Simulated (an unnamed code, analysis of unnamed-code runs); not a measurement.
# V_Al in Al2O3 (R-3c), charge −1

One charge state (−1) of a vacancy in Al2O3 (R-3c), run in a cell of 80 host atoms with 1 Al taken out.

Program: the unnamed code. Level of theory: plane-wave PAW DFT, PBE; relaxation and single points of a defect supercell at fixed charge in a uniform background. Results are calculated unless marked as measured.

## Step 1: The structure

The cell holds 79 atoms: 31 Al and 48 O. Its edges and angles: a = 10.361 Å, b = 10.361 Å, c = 10.361 Å, α = 55.3°, β = 55.3°, γ = 55.3°. It derives from Al2O3 (space group R-3c). Nearest the centre at fractional (0.426, 0.426, 0.426): O25 at 1.87 Å, O48 at 1.87 Å, O19 at 1.87 Å, O17 at 1.99 Å, O46 at 1.99 Å, O24 at 1.99 Å, Al1 at 2.68 Å, Al32 at 2.82 Å. The cell carries charge −1.

As a file:

```xyz
79
Lattice="4.8079 2.7758 8.7484 -4.8079 2.7758 8.7484 0.0000 -5.5517 8.7484" Properties=species:S:1:pos:R:3 pbc="T T T"
Al    0.0000    0.0000    8.5020
Al    0.0000    0.0000    1.9407
Al    0.0000    0.0000    4.6206
O     0.9320   -1.3879    5.4678
O     1.6680    0.1132    7.6549
O    -1.6680   -0.1132    5.4678
O     0.7360    1.5011    5.4678
O    -0.7360   -1.5011    7.6549
O    -0.9320    1.3879    7.6549
Al    0.0000   -2.7758   12.8762
Al    0.0000   -2.7758   15.5562
Al    0.0000   -2.7758    6.3149
Al    0.0000   -2.7758    8.9948
O     0.9320   -4.1637    9.8420
O     1.6680   -2.6626   12.0291
O    -1.6680   -2.8890    9.8420
O     0.7360   -1.2747    9.8420
O    -0.7360   -4.2769   12.0291
O    -0.9320   -1.3879   12.0291
Al   -2.4039    1.3879   12.8762
Al   -2.4039    1.3879   15.5562
Al   -2.4039    1.3879    6.3149
Al   -2.4039    1.3879    8.9948
O    -1.4719    0.0000    9.8420
O    -0.7360    1.5011   12.0291
O    -4.0719    1.2747    9.8420
O    -1.6680    2.8890    9.8420
O    -3.1399   -0.1132   12.0291
O    -3.3360    2.7758   12.0291
Al   -2.4039   -1.3879   17.2504
Al   -2.4039   -1.3879   19.9304
Al   -2.4039   -1.3879   10.6891
Al   -2.4039   -1.3879   13.3691
O    -1.4719   -2.7758   14.2162
O    -0.7360   -1.2747   16.4033
O    -4.0719   -1.5011   14.2162
O    -1.6680    0.1132   14.2162
O    -3.1399   -2.8890   16.4033
O    -3.3360    0.0000   16.4033
Al    2.4039    1.3879   12.8762
Al    2.4039    1.3879   15.5562
Al    2.4039    1.3879    6.3149
Al    2.4039    1.3879    8.9948
O     3.3360    0.0000    9.8420
O     4.0719    1.5011   12.0291
O     0.7360    1.2747    9.8420
O     3.1399    2.8890    9.8420
O     1.6680   -0.1132   12.0291
O     1.4719    2.7758   12.0291
Al    2.4039   -1.3879   17.2504
Al    2.4039   -1.3879   19.9304
Al    2.4039   -1.3879   10.6891
Al    2.4039   -1.3879   13.3691
O     3.3360   -2.7758   14.2162
O     4.0719   -1.2747   16.4033
O     0.7360   -1.5011   14.2162
O     3.1399    0.1132   14.2162
O     1.6680   -2.8890   16.4033
O     1.4719    0.0000   16.4033
Al    0.0000    2.7758   17.2504
Al    0.0000    2.7758   19.9304
Al    0.0000    2.7758   10.6891
Al    0.0000    2.7758   13.3691
O     0.9320    1.3879   14.2162
O     1.6680    2.8890   16.4033
O    -1.6680    2.6626   14.2162
O     0.7360    4.2769   14.2162
O    -0.7360    1.2747   16.4033
O    -0.9320    4.1637   16.4033
Al    0.0000    0.0000   21.6246
Al    0.0000    0.0000   24.3046
Al    0.0000    0.0000   15.0633
Al    0.0000    0.0000   17.7433
O     0.9320   -1.3879   18.5904
O     1.6680    0.1132   20.7775
O    -1.6680   -0.1132   18.5904
O     0.7360    1.5011   18.5904
O    -0.7360   -1.5011   20.7775
O    -0.9320    1.3879   20.7775
```

Screening for the image-charge correction: ε∞ = (3.29, 3.29, 3.26), ε0 = (9.66, 9.66, 11.75), from a response run on this crystal (DFPT, PBEsol) at that run's own cell.

The cell's shortest repeat is 9.6 Å.

## Step 2: Relaxing the atoms, PBE

Each atom starts 0.05 Å or so off its site in a random direction: a symmetric start keeps its symmetry, and would miss off-centre moves and Jahn–Teller distortions. Forces are taken at the zone centre alone. The cell holds 1 electron more than the neutral one, with a uniform background that keeps it neutral on the whole.

qm1.relax_smeared/input.yaml reads:

```yaml
crystal:
  lattice:
    - [2.40394176, 1.38791642, 4.3742071]
    - [-2.40394176, 1.38791642, 4.3742071]
    - [0.0, -2.77583285, 4.3742071]
  atoms:
    - { symbol: Al, position: [0.64788771, 0.64788771, 0.64788771] }
    - { symbol: Al, position: [0.85211229, 0.85211229, 0.85211229] }
    - { symbol: Al, position: [0.14788771, 0.14788771, 0.14788771] }
    - { symbol: Al, position: [0.35211229, 0.35211229, 0.35211229] }
    - { symbol: O, position: [0.44385086, 0.05614914, 0.75] }
    - { symbol: O, position: [0.94385086, 0.25, 0.55614914] }
    - { symbol: O, position: [0.05614914, 0.75, 0.44385086] }
    - { symbol: O, position: [0.75, 0.44385086, 0.05614914] }
    - { symbol: O, position: [0.25, 0.55614914, 0.94385086] }
    - { symbol: O, position: [0.55614914, 0.94385086, 0.25] }
  supercell: [2, 2, 2]
  defects: [{ vacancy: 1 }]
total_charge: -1
basis:
  ecutwfc: 420
  xc_grid: 2
hamiltonian:
  xc: pbe
  pseudopotentials: { kind: paw, paw: { folder: soft_1 } }
kpoints:
  mp_grid: { grid: [1, 1, 1] }
scf:
  occupations: { method: fermi_dirac, width: 0.01 }
  max_iter: 80
output:
  forces: true
  charged_corrections: { epsilon: [3.29, 3.29, 3.26], static_epsilon: [9.66, 9.66, 11.75] }
relax:
  f_tol: 0.01
  max_steps: 80
  random_displacement: { amplitude: 0.05, seed: 9086 }
checkpoint:
  write: "../qm1.relax_smeared.run"
  compress: false
  write_wavefunctions: true
  write_every: 100000
```

Started as:

```sh
> dft run input.yaml --threads 4 --pin off --max-ram 7536MiB --backend cpu --events-out ev --progress --plain --runs-dir out
```

Numbers of over 12 decimals in the logs are rounded to 6 here.

What it wrote:

```text
[... repeated set-up lines and file paths are left out, and long positions are rounded to six places ...]
Engine: dft, aarch64-unknown-linux-gnu
Pseudopotentials: kind: paw
Pseudopotential: Al, paw, valence charge 3, recommended cutoff 420 eV (normal), soft_1/Al.paw
Pseudopotential: O, paw, valence charge 6, recommended cutoff 420 eV (normal), soft_1/O.paw
Functional definition: PBE
  parameter kappa = 0.804
  parameter beta = 0.066725
  exchange = pbe_x(kappa = kappa, mu = beta*pi^2/3)
  correlation = pbe_c(beta = beta)
Crystal: 79 atoms, lattice volume = 700.532 Å³
Basis set: ecut = 420 eV, 13721 PW (Γ), exchange–correlation on 144×144×144 points (8 copies of the dense FFT grid, shifted against one another)
Bands: 270, of which v1, the nominal top of the filled ones, is band 191 counted from 1 (190 counted from 0)
Symmetry: 1 space group operations
k-points: 1
Non-local potential: Al, projectors of the file, l = 0: 2, l = 1: 2, l = 2: 1
Non-local potential: O, projectors of the file, l = 0: 2, l = 1: 2, l = 2: 1
PAW form: soft (Blöchl's): semilocal exchange-correlation on the pseudo side does not see the compensation charge
PAW one-centre angular grid: Al, 110 points (default); XC on 64 Gauss nodes
PAW one-centre angular grid: O, 110 points (default); XC on 64 Gauss nodes
Initial density: superposition of atomic densities (chi_scale 0.1, normalization cell, long waves kept (reshape's long-wave potential 0.22 eV rms))
Initial wavefunctions: pseudopotential atomic-orbital guess
Functional: x = pbe(κ = 0.804, μ = 0.219515), c = pbe(β = 0.066725)
SCF iter   1: F=—  HF=-44021.634004 eV  |F-HF|=—  |Δ(HF+E_count)|=         —  Δρ=1.23e-1  dr2=1.02e2  ethr=3.10e-3  ⟨swp⟩=6.0  Hψ=1145  notcnv=0  defer=52
preconditioner: auto → Resta (q_TF=auto, 2.466 Å⁻¹)  ε∞=3.4  [insulator: Δε(μ)=0.101 eV  Ē_g=17.843 eV  σ=0.010 eV  W_gap=0.99  n_scr=174 (ndim 8)  ℏωp=27.4 eV  f_vac=0.000  D(μ)=2.57/eV (n_scr^D=8)  ε∞_Penn≈3.4]
SCF iter   2: F=—  HF=-43999.912533 eV  |F-HF|=—  |Δ(HF+E_count)|=    2.17e1  Δρ=5.48e-2  dr2=2.15e1  ethr=3.10e-3  ⟨swp⟩=2.0  Hψ=507  notcnv=0  defer=73
SCF iter   3: F=—  HF=-43998.183336 eV  |F-HF|=—  |Δ(HF+E_count)|=    1.73e0  Δρ=4.23e-2  dr2=1.23e1  ethr=3.10e-3  ⟨swp⟩=3.0  Hψ=351  notcnv=0  defer=73
SCF iter   4: F=—  HF=-43997.283880 eV  |F-HF|=—  |Δ(HF+E_count)|=   8.99e-1  Δρ=4.04e-2  dr2=1.34e1  ethr=3.10e-3  ⟨swp⟩=2.0  Hψ=318  notcnv=0  defer=73
SCF iter   5: F=—  HF=-43996.890809 eV  |F-HF|=—  |Δ(HF+E_count)|=   3.93e-1  Δρ=3.15e-2  dr2=8.65e0  ethr=3.10e-3  ⟨swp⟩=2.0  Hψ=201  notcnv=0  defer=73
SCF iter   6: F=—  HF=-43996.990168 eV  |F-HF|=—  |Δ(HF+E_count)|=   9.94e-2  Δρ=3.08e-2  dr2=7.67e0  ethr=2.26e-3  ⟨swp⟩=1.0  Hψ=311  notcnv=0  defer=73
SCF iter   7: F=—  HF=-43996.987434 eV  |F-HF|=—  |Δ(HF+E_count)|=   2.73e-3  Δρ=3.70e-2  dr2=1.18e1  ethr=2.01e-3  ⟨swp⟩=1.0  Hψ=197  notcnv=0  defer=73
SCF iter   8: F=—  HF=-43996.823150 eV  |F-HF|=—  |Δ(HF+E_count)|=   1.64e-1  Δρ=2.48e-2  dr2=4.92e0  ethr=2.01e-3  ⟨swp⟩=1.0  Hψ=197  notcnv=0  defer=73
SCF iter   9: F=—  HF=-43996.728932 eV  |F-HF|=—  |Δ(HF+E_count)|=   9.42e-2  Δρ=2.60e-2  dr2=5.94e0  ethr=1.29e-3  ⟨swp⟩=1.0  Hψ=311  notcnv=0  defer=73
SCF iter  10: F=—  HF=-43996.663369 eV  |F-HF|=—  |Δ(HF+E_count)|=   6.56e-2  Δρ=1.72e-2  dr2=2.53e0  ethr=1.29e-3  ⟨swp⟩=1.0  Hψ=197  notcnv=0  defer=73
SCF iter  11: F=—  HF=-43996.638942 eV  |F-HF|=—  |Δ(HF+E_count)|=   2.44e-2  Δρ=1.37e-2  dr2=1.62e0  ethr=6.62e-4  ⟨swp⟩=1.0  Hψ=197  notcnv=0  defer=73
SCF iter  12: F=—  HF=-43996.612303 eV  |F-HF|=—  |Δ(HF+E_count)|=   2.66e-2  Δρ=7.43e-3  dr2=4.72e-1  ethr=4.25e-4  ⟨swp⟩=1.0  Hψ=197  notcnv=0  defer=73
SCF iter  13: F=—  HF=-43996.607388 eV  |F-HF|=—  |Δ(HF+E_count)|=   4.91e-3  Δρ=4.66e-3  dr2=2.07e-1  ethr=1.24e-4  ⟨swp⟩=1.0  Hψ=197  notcnv=0  defer=73
SCF iter  14: F=—  HF=-43996.605521 eV  |F-HF|=—  |Δ(HF+E_count)|=   1.87e-3  Δρ=2.92e-3  dr2=8.14e-2  ethr=5.43e-5  ⟨swp⟩=1.0  Hψ=197  notcnv=0  defer=73
SCF iter  15: F=—  HF=-43996.605662 eV  |F-HF|=—  |Δ(HF+E_count)|=   1.41e-4  Δρ=3.82e-3  dr2=1.17e-1  ethr=2.13e-5  ⟨swp⟩=2.0  Hψ=198  notcnv=0  defer=73
SCF iter  16: F=—  HF=-43996.607234 eV  |F-HF|=—  |Δ(HF+E_count)|=   1.57e-3  Δρ=4.59e-3  dr2=1.56e-1  ethr=2.13e-5  ⟨swp⟩=1.0  Hψ=197  notcnv=0  defer=73
SCF iter  17: F=—  HF=-43996.605606 eV  |F-HF|=—  |Δ(HF+E_count)|=   1.63e-3  Δρ=3.20e-3  dr2=8.10e-2  ethr=2.13e-5  ⟨swp⟩=1.0  Hψ=197  notcnv=0  defer=73
SCF iter  18: F=—  HF=-43996.604125 eV  |F-HF|=—  |Δ(HF+E_count)|=   1.48e-3  Δρ=1.17e-3  dr2=1.25e-2  ethr=2.12e-5  ⟨swp⟩=1.0  Hψ=197  notcnv=0  defer=73
SCF iter  19: F=—  HF=-43996.603892 eV  |F-HF|=—  |Δ(HF+E_count)|=   2.34e-4  Δρ=7.02e-4  dr2=4.14e-3  ethr=3.27e-6  ⟨swp⟩=2.0  Hψ=292  notcnv=0  defer=73
SCF iter  20: F=—  HF=-43996.603799 eV  |F-HF|=—  |Δ(HF+E_count)|=   9.28e-5  Δρ=3.19e-4  dr2=9.36e-4  ethr=1.08e-6  ⟨swp⟩=2.0  Hψ=200  notcnv=0  defer=73
SCF iter  21: F=—  HF=-43996.604311 eV  |F-HF|=—  |Δ(HF+E_count)|=   5.13e-4  Δρ=1.42e-4  dr2=1.16e-4  ethr=2.45e-7  ⟨swp⟩=2.0  Hψ=373  notcnv=0  defer=73
SCF iter  22: F=—  HF=-43996.604309 eV  |F-HF|=—  |Δ(HF+E_count)|=   2.76e-6  Δρ=1.57e-4  dr2=2.46e-4  ethr=3.04e-8  ⟨swp⟩=2.0  Hψ=200  notcnv=0  defer=73
SCF iter  23: F=—  HF=-43996.604307 eV  |F-HF|=—  |Δ(HF+E_count)|=   2.20e-6  Δρ=9.67e-5  dr2=1.04e-4  ethr=3.04e-8  ⟨swp⟩=1.0  Hψ=197  notcnv=0  defer=73
SCF iter  24: F=—  HF=-43996.604306 eV  |F-HF|=—  |Δ(HF+E_count)|=   1.01e-6  Δρ=5.87e-5  dr2=4.19e-5  ethr=2.72e-8  ⟨swp⟩=1.0  Hψ=197  notcnv=0  defer=73
SCF iter  25: F=—  HF=-43996.604305 eV  |F-HF|=—  |Δ(HF+E_count)|=   7.43e-7  Δρ=5.42e-5  dr2=2.67e-5  ethr=1.10e-8  ⟨swp⟩=1.0  Hψ=197  notcnv=0  defer=73
SCF iter  26: F=—  HF=-43996.604304 eV  |F-HF|=—  |Δ(HF+E_count)|=   3.97e-7  Δρ=2.08e-5  dr2=4.74e-6  ethr=7.00e-9  ⟨swp⟩=1.0  Hψ=197  notcnv=0  defer=73
SCF iter  27: F=—  HF=-43996.604304 eV  |F-HF|=—  |Δ(HF+E_count)|=   4.55e-8  Δρ=1.73e-5  dr2=3.35e-6  ethr=6.54e-10  ⟨swp⟩=3.0  Hψ=616  notcnv=0
SCF iter  28: F=-43996.604303 eV  HF=-43996.604304 eV  |F-HF|=1.00e-6  |Δ(HF+E_count)|=   2.47e-8  Δρ=1.03e-5  dr2=1.09e-6  ethr=6.54e-10  ⟨swp⟩=2.0  Hψ=454  notcnv=0
SCF 1 converged in 28 iterations: F = -43996.604303 eV  dr2 = 1.09e-6
  greatest PAW one-centre occupation: 0.864 electrons in one spin orbital (limit 2), on the O atom at site 18 (counted from 0), in its partial waves of l = 0
relax step   1: F+E_penalty+E_count = -43996.60430329 eV  Δ(F+E_penalty+E_count) = +0.000e0 eV  max|allowed force component| = 2.665e0 eV/Å  Δτ_max = 0.0000 Å  (28 SCF iters, dr2 threshold 2.50e-6 eV, accepted)
[... the SCF cycles and remarks between the steps are left out from here to the last step ...]
relax step   2: F+E_penalty+E_count = -43998.78157951 eV  Δ(F+E_penalty+E_count) = -2.177e0 eV  max|allowed force component| = 1.949e0 eV/Å  Δτ_max = 0.1340 Å  (14 SCF iters, dr2 threshold 1.00e-4 eV, accepted)
relax step   3: F+E_penalty+E_count = -43999.92862835 eV  Δ(F+E_penalty+E_count) = -1.147e0 eV  max|allowed force component| = 4.370e-1 eV/Å  Δτ_max = 0.1139 Å  (14 SCF iters, dr2 threshold 1.00e-4 eV, accepted)
relax step   4: F+E_penalty+E_count = -43999.95828572 eV  Δ(F+E_penalty+E_count) = -2.966e-2 eV  max|allowed force component| = 9.539e-2 eV/Å  Δτ_max = 0.0440 Å  (12 SCF iters, dr2 threshold 1.19e-5 eV, accepted)
relax step   5: F+E_penalty+E_count = -43999.96290303 eV  Δ(F+E_penalty+E_count) = -4.617e-3 eV  max|allowed force component| = 7.432e-2 eV/Å  Δτ_max = 0.0150 Å  (12 SCF iters, dr2 threshold 5.69e-7 eV, accepted)
relax step   6: F+E_penalty+E_count = -43999.96527112 eV  Δ(F+E_penalty+E_count) = -2.368e-3 eV  max|allowed force component| = 1.151e-2 eV/Å  Δτ_max = 0.0056 Å  (12 SCF iters, dr2 threshold 3.45e-7 eV, accepted)
SCF iter   1: F=—  HF=-43999.964815 eV  |F-HF|=—  |Δ(HF+E_count)|=         —  Δρ=3.09e-4  dr2=9.89e-4  ethr=5.36e-7  ⟨swp⟩=5.0  Hψ=615  notcnv=0  defer=74
SCF iter   2: F=—  HF=-43999.964795 eV  |F-HF|=—  |Δ(HF+E_count)|=   1.91e-5  Δρ=1.24e-4  dr2=8.36e-5  ethr=2.59e-7  ⟨swp⟩=1.0  Hψ=311  notcnv=0  defer=74
SCF iter   3: F=—  HF=-43999.965311 eV  |F-HF|=—  |Δ(HF+E_count)|=   5.15e-4  Δρ=8.57e-5  dr2=7.46e-5  ethr=2.19e-8  ⟨swp⟩=1.0  Hψ=196  notcnv=0  defer=74
SCF iter   4: F=—  HF=-43999.965357 eV  |F-HF|=—  |Δ(HF+E_count)|=   4.68e-5  Δρ=6.67e-4  dr2=4.09e-3  ethr=1.95e-8  ⟨swp⟩=2.0  Hψ=201  notcnv=0  defer=74  recentre
SCF iter   5: F=—  HF=-43999.965307 eV  |F-HF|=—  |Δ(HF+E_count)|=   4.99e-5  Δρ=2.94e-5  dr2=1.01e-5  ethr=1.95e-8  ⟨swp⟩=2.0  Hψ=201  notcnv=0  defer=74
SCF iter   6: F=—  HF=-43999.965307 eV  |F-HF|=—  |Δ(HF+E_count)|=   6.58e-7  Δρ=3.40e-5  dr2=1.31e-5  ethr=2.65e-9  ⟨swp⟩=1.0  Hψ=196  notcnv=0  defer=74
SCF iter   7: F=—  HF=-43999.965306 eV  |F-HF|=—  |Δ(HF+E_count)|=   4.71e-7  Δρ=1.10e-5  dr2=1.56e-6  ethr=2.65e-9  ⟨swp⟩=1.0  Hψ=196  notcnv=0  defer=74
SCF iter   8: F=—  HF=-43999.965306 eV  |F-HF|=—  |Δ(HF+E_count)|=   7.29e-8  Δρ=6.06e-6  dr2=3.35e-7  ethr=4.07e-10  ⟨swp⟩=2.0  Hψ=274  notcnv=0  defer=74
SCF iter   9: F=-43999.965306 eV  HF=-43999.965306 eV  |F-HF|=5.31e-8  |Δ(HF+E_count)|=   3.50e-8  Δρ=2.48e-6  dr2=5.88e-8  ethr=2.62e-11  ⟨swp⟩=3.0  Hψ=953  notcnv=0
SCF 7 converged in 9 iterations: F = -43999.965306 eV  dr2 = 5.88e-8
relax step   7: F+E_penalty+E_count = -43999.96530610 eV  Δ(F+E_penalty+E_count) = -3.499e-5 eV  max|allowed force component| = 2.202e-3 eV/Å  Δτ_max = 0.0008 Å  (9 SCF iters, accepted)
NSCF: frozen V_eff on 1 k-points
the band table was solved once a step of the walk had ended and its energy, with any forces and stress, was formed, with the checks that follow a solve (1317 applications of the Hamiltonian). They found nothing against the state; [...]
SCF converged after 9 iterations
Free energy (F): -43999.965306 eV
Harris-Foulkes:  -43999.965306 eV  (|F-HF|=5.31e-8)
Internal energy: -43999.936893 eV  (E = F + TS)
E sigma→0 (E₀):  -43999.951099 eV
Entropy (-TS):   -0.028413 eV (-0.360 meV/atom)
Fermi energy:    7.329185 eV
--- Per-component energies (eV) ---
  E_band       = 305.818037
  E_kinetic    = 9073.543814
  E_local      = -16180.839086  (includes V_loc(G=0)·N_el)
  E_nonlocal   = 2798.802338
  E_hartree    = 6122.377636
  E_xc         = -4692.705477
  E_vxc        = -5409.083749  (∫ρ·V_xc dr)
  E_paw        = -22388.606732  (= ΣΔE_a)
  E_vpaw       = -2221.398532  (= ΣTr[D̂ρ^β])
  E_aug_tail   = 0.037911  (compensation charges beyond the density's cutoff)
  E_ewald      = -18732.547296
  E_smearing   = -0.028413  (= −TS)
  E_closure    = -0.000000  (closes the sum)
  E_deformation_potential = -17.783957  (in the stress; not in F)
  Σ components = -43999.965306   (vs F -43999.965306, Δ=0.00e0)
--- Forces (eV/Å), atoms counted from 1 ---
  atom   1  Al    -0.00110950    -0.00024176    -0.00087549
  atom   2  Al     0.00000950    -0.00017121     0.00031711
  [... 14 atoms left out ...]
  atom  17  O      0.00006685    -0.00021576     0.00093990
  [... 1 atom left out ...]
  atom  19  O      0.00041592    -0.00006390    -0.00022163
  [... 4 atoms left out ...]
  atom  24  O      0.00006807     0.00055077     0.00108183
  atom  25  O     -0.00033134    -0.00010897    -0.00026953
  [... 6 atoms left out ...]
  atom  32  Al    -0.00121333    -0.00134100    -0.00065739
  [... 13 atoms left out ...]
  atom  46  O      0.00057663     0.00082109     0.00048491
  [... 1 atom left out ...]
  atom  48  O     -0.00001862     0.00017901     0.00013814
  [... 3 atoms left out ...]
  atom  52  Al     0.00105217    -0.00062550    -0.00042429
  [... 9 atoms left out ...]
  atom  62  Al     0.00019919     0.00074788    -0.00156205
  [... 17 atoms left out ...]
  max |Σ_I F_I| component: 5.31e-5 eV/Å
--- Charged-cell corrections in eV (Makov–Payne, q = -1.000 e, ε = [9.660, 9.660, 11.750]) ---
  F (periodic)     = -43999.965306  (uncorrected; the corrections below are reported, never added to it)
  E_corr1          = +0.227064  (monopole, q²α_M/2ε̄L, of the cell on which ε is isotropic)
  F Makov-Payne    = -43999.738242  (F + E_corr1; no measured alignment; for a localised charge, not one spread in a band: unchecked)
  no potential alignment in this run, which stands beside a crystal: run the host's input off dft write-host-input, and read the two finished runs by dft place-levels (neither reads a slab, a wire or a sheet, whose cell leaves a vacuum)
--- Band table (eV) ---
  k-point 0: bands = ["-11.9689", "-11.0391", "-11.0305", "-10.9621", [... 262 left out ...] "19.9848", "20.0235", "20.0236", "20.0541"]
--- Relaxed structure (7 steps of the walk, 7 accepted, 0 SCFs on fresh bases) ---
  F+E_penalty+E_count = -43999.96530610 eV   max|allowed force component| = 2.202e-3 eV/Å
  atoms:
    - { symbol: Al, position: [0.330440, 0.329250, 0.330036] }
    - { symbol: Al, position: [0.074445, 0.073260, 0.074050] }
    [... 14 atoms left out ...]
    - { symbol: O, position: [0.370585, 0.207486, 0.532482] }
    [... 1 atom left out ...]
    - { symbol: O, position: [0.260753, 0.475920, 0.642723] }
    [... 4 atoms left out ...]
    - { symbol: O, position: [0.208669, 0.531693, 0.370187] }
    - { symbol: O, position: [0.477106, 0.641937, 0.260364] }
    [... 6 atoms left out ...]
    - { symbol: Al, position: [0.089207, 0.567344, 0.565454] }
    [... 13 atoms left out ...]
    - { symbol: O, position: [0.532876, 0.369403, 0.208288] }
    [... 1 atom left out ...]
    - { symbol: O, position: [0.643120, 0.259566, 0.476707] }
    [... 3 atoms left out ...]
    - { symbol: Al, position: [0.565853, 0.088013, 0.568141] }
    [... 9 atoms left out ...]
    - { symbol: Al, position: [0.568537, 0.564676, 0.088807] }
    [... 17 atoms left out ...]
```

Wall time 36 s (4 threads of Arm Neoverse V2, shared host); peak memory 0.94 GiB; 2.2 min of CPU time.

Step by step:

| step | energy less that of the first step (eV) | largest force component (eV/Å) |
| --- | --- | --- |
| 1 | 0.0000 | 2.6649 |
| 2 | -2.1773 | 1.9490 |
| 3 | -3.3243 | 0.4370 |
| 4 | -3.3540 | 0.0954 |
| 5 | -3.3586 | 0.0743 |
| 6 | -3.3610 | 0.0115 |
| 7 | -3.3610 | 0.0022 |

The atoms that moved most (Å, from the sites as typed, ahead of the random displacement, the mean shift of all atoms taken out):

| atom | dx | dy | dz | length |
| --- | --- | --- | --- | --- |
| O19 | -0.108 | -0.134 | 0.039 | 0.177 |
| O48 | 0.170 | -0.027 | 0.039 | 0.177 |
| O25 | -0.062 | 0.161 | 0.039 | 0.177 |
| Al1 | 0.000 | 0.000 | 0.157 | 0.157 |
| O24 | -0.087 | 0.001 | -0.126 | 0.153 |
| O17 | 0.042 | -0.076 | -0.126 | 0.153 |
| O46 | 0.044 | 0.075 | -0.125 | 0.152 |
| Al32 | 0.099 | 0.072 | 0.002 | 0.123 |

The largest force component ends at 0.0022 eV/Å, within the tolerance of 0.01 eV/Å. The energy fell by 3.36 eV, counted from the randomly displaced start.

The atoms nearest to the centre after the run:

| atom | distance (Å) |
| --- | --- |
| O25 | 2.042 |
| O19 | 2.043 |
| O48 | 2.051 |
| O24 | 2.136 |
| O46 | 2.141 |
| O17 | 2.143 |
| Al1 | 2.523 |
| Al32 | 2.694 |
| Al62 | 2.698 |
| Al52 | 2.704 |

(Part 1 of 2 ends here.)

[Logs are printed without paths, hosts, clocks, repeated set-up lines and the standing remarks that a program may print on its own settings, such as how far it seeks lower states.]

[Hosts, paths, dates, database ids (printed as entryN), source tags and the programs' standing remarks are cut or masked in the printed files.]

[A defect's name tells the site on which it was built; relaxed atoms can leave that site.]

[For some hosts the program warned that the k-mesh of the response run may be too coarse for force constants and the static dielectric constant; such warnings are not shown here.]
